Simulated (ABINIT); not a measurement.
## TlBr (Pm-3m): refractive index against wavelength

The refractive index of TlBr (Pm-3m) below the direct gap (1.86 eV on the mesh) is read from one computed spectrum, n = √(Re ε).

Cell: a, b, c = 3.980, 3.980, 3.980 Å (primitive vectors), 2 atoms.

Method: ABINIT 10.8.3, PBE, independent particles, k-mesh 8×8×8, Lorentzian half width 0.04 eV.

Launch of the response step: `optic optic.abi`. The run took 56 s, its band step included, on 4 threads of Intel(R) Xeon(R) Processor @ 2.70GHz, with other jobs on the host.

| wavelength (nm) | photon energy E (eV) | n |
| --- | --- | --- |
| 3000 | 0.413 | 2.5814 |
| 2000 | 0.620 | 2.5931 |
| 1550 | 0.800 | ? |
| 1310 | 0.946 | 2.6231 |
| 1064 | 1.165 | 2.6535 |

In the single-oscillator model n² − 1 = E₀E_d/(E₀² − E²), so 1/(n² − 1) = E₀/E_d − E²/(E₀E_d) is linear in E².

Working, on the rows shown:

| x = E² (eV²) | y = 1/(n² − 1) |
| --- | --- |
| 0.170801 | 0.176565 |
| 0.384302 | 0.174698 |
| 0.895757 | 0.170049 |
| 1.35784 | 0.165534 |

Means: x̄ = 0.70218, ȳ = 0.17171. Σ(x − x̄)(y − ȳ) = -0.007901, Σ(x − x̄)² = 0.8508. Slope = -0.007901 / 0.8508 = -0.009287; intercept = ȳ − slope · x̄ = 0.17823. Turned back into n, the line misses the rows shown by at most 0.00089.

Q: Predict the last column of the withheld row from the fit.

A: At x = 0.63984 the line gives y = 0.17229, that is 2.6085. The run gave 2.6077, so the interpolation is off by 0.00078, 1.1 % of the range in the table.

Refitted with all rows, the slope is -0.009294 and the intercept 0.17826. These give E₀ = √(intercept/−slope) = 4.38 eV and E_d = E₀/intercept = 24.6 eV; E₀ is 2.4 times the direct gap. The electronic limit at long wavelengths, without lattice vibrations, is n = √(1 + 1/intercept) = 2.571. Excitons are left out and so are local fields. The values come from a sum over the points of one k-mesh and carry its error, which grows as the direct gap shrinks. Spin-orbit coupling is left out.
